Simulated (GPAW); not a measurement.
Records of electronic-structure calculations.

```
! title: How HfS2 absorbs and reflects light
! method: DFT, PBE, plane-wave PAW (GPAW data sets), scalar-relativistic, RPA, optical limit (and 1 further level or step)
! program: GPAW 26.7.0
! settings of one run: response mesh 12×12×5, line width 0.15 eV, local field cutoff 50 eV, cutoff 500 eV, RPA kernel
! cost: 2 runs, 4.8 min in all on 1 thread of Arm Neoverse V1, shared host (the runs of this entry)
! notes: In this version of GPAW the matrix elements of the optical limit are incomplete, which can lower ε − 1 by up to a tenth where first-row anions or d states rule, and shift it by more in d metals. Excitons and phonon-assisted transitions are missing; PBE gaps are as a rule too small, which pulls the onset down and ε∞ up. Distinct maxima of Im ε, read by a parabola through the highest points, lie at 2.59 eV (14), 3.12 eV (10) and 6.34 eV (8.1) for E ∥ x. Spin-orbit coupling is left out although heavy atoms are present.
! electronic dielectric constant ε∞, mean over x, y and z (by symmetry where fewer were run) (RPA): 7.07
! main peak of Im epsilon, first axis: 2.59 eV
CELL_PARAMETERS angstrom
3.63966 0.00000 0.00000
-1.81983 3.15204 0.00000
0.00000 0.00000 6.05556
ATOMIC_POSITIONS crystal
Hf 0.00000 0.00000 0.00000
S 0.33333 0.66667 0.23605
S 0.66667 0.33333 0.76395
```

[Machine, clock and banner lines and Python warnings are left out of the logs.]

[Logs are printed without paths, hosts, clocks, repeated set-up lines and the standing remarks that a program may print on its own settings, such as how far it seeks lower states.]

[Hosts, paths, dates, database ids (printed as entryN), source tags and the programs' standing remarks are cut or masked in the printed files.]
